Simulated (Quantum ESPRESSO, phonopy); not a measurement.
## PbSe: gap against volume, fitted and tested on a withheld row

System: PbSe, 1 Pb and 1 Se in the cell, space group Fm-3m. From the study “Grüneisen parameters and expansion of PbSe (Fm-3m)”.

Method: DFT PBE, scalar-relativistic, plane waves, GBRV ultrasoft pseudopotentials (Quantum ESPRESSO 7.5). Settings shared by all rows: cutoff 40 Ry, Gaussian occupations. Imaginary modes appear at V/V0 = 1.03 and 1.05, so too few stable volumes remain for a free-energy fit. The supercell is 7.3 Å across at its narrowest and was not tested against a larger one: only its own wavevectors are exact, and acoustic branches between them, with the entropy at low temperature, can be off.

The table, with one value held back:

```csv
volume (Å³/atom),gap (eV)
29.083,0.340
29.532,0.388
29.982,0.434
30.432,0.476
30.882,?
31.481,0.565
```

**Question.** Fit the rows given and predict the gap at volume = 30.882 Å³/atom.

**Law.** While the same band edges bound the gap, it moves smoothly with the deformation; a parabola in u = ln(V/30.432) holds the slope and its change. In symbols, E_g = c0 + c1 u + c2 u², with gap in eV.

**Fit.** Least squares on 5 rows gives c0 = 0.4762, c1 = 2.78445 and c2 = -4.86497.

```csv
volume (Å³/atom),u,computed,fit,computed − fit
29.083,-0.045341,0.340,0.3399,0.0001
29.532,-0.03002,0.388,0.3882,-0.0002
29.982,-0.014897,0.434,0.4336,0.0004
30.432,0,0.476,0.4762,-0.0002
31.481,0.03389,0.565,0.5650,0.0000
```

The slope at u = 0 is 2.78 eV per unit of ln V, the volume deformation potential of the gap.

**Prediction.** At volume = 30.882 Å³/atom, u = 0.014679, so the law predicts 0.5160 eV. The computed value is 0.516 eV, within one unit of its last digit of the prediction. The row lies between fitted rows, so this is an interpolation. The miss is of the size of the rounding of the printed values.

Measured cost of this study's runs, whether or not they are used above (Quantum ESPRESSO's pw.x, PBE, PbSe, cutoff 40 Ry), on shared hosts:

| run | atoms | k-mesh | supercell | hardware | runs | wall time |
| --- | --- | --- | --- | --- | --- | --- |
| SCF | 2 | 6×6×6 | – | 4 MPI ranks of Arm Neoverse V1 | 1 | 3.9 s |
| cell relaxation | 2 | 10×10×10 | – | 4 MPI ranks of Arm Neoverse V1 | 1 | 52 s |
| SCF | 2 | 10×10×10 | – | 4 MPI ranks of Arm Neoverse V1 | 6 | 11 to 12 s each |
| SCF | 16 in the unit cell | 4×4×4 | 2×2×2 | 2 MPI ranks of Arm Neoverse V1 | 7 | 13 to 15 min each |

[Logs are printed without paths, hosts, clocks, repeated set-up lines and the standing remarks that a program may print on its own settings, such as how far it seeks lower states.]

[Hosts, paths, dates, database ids (printed as entryN), source tags and the programs' standing remarks are cut or masked in the printed files.]

[A step with changed settings may run another functional than the one named; its input shows which.]
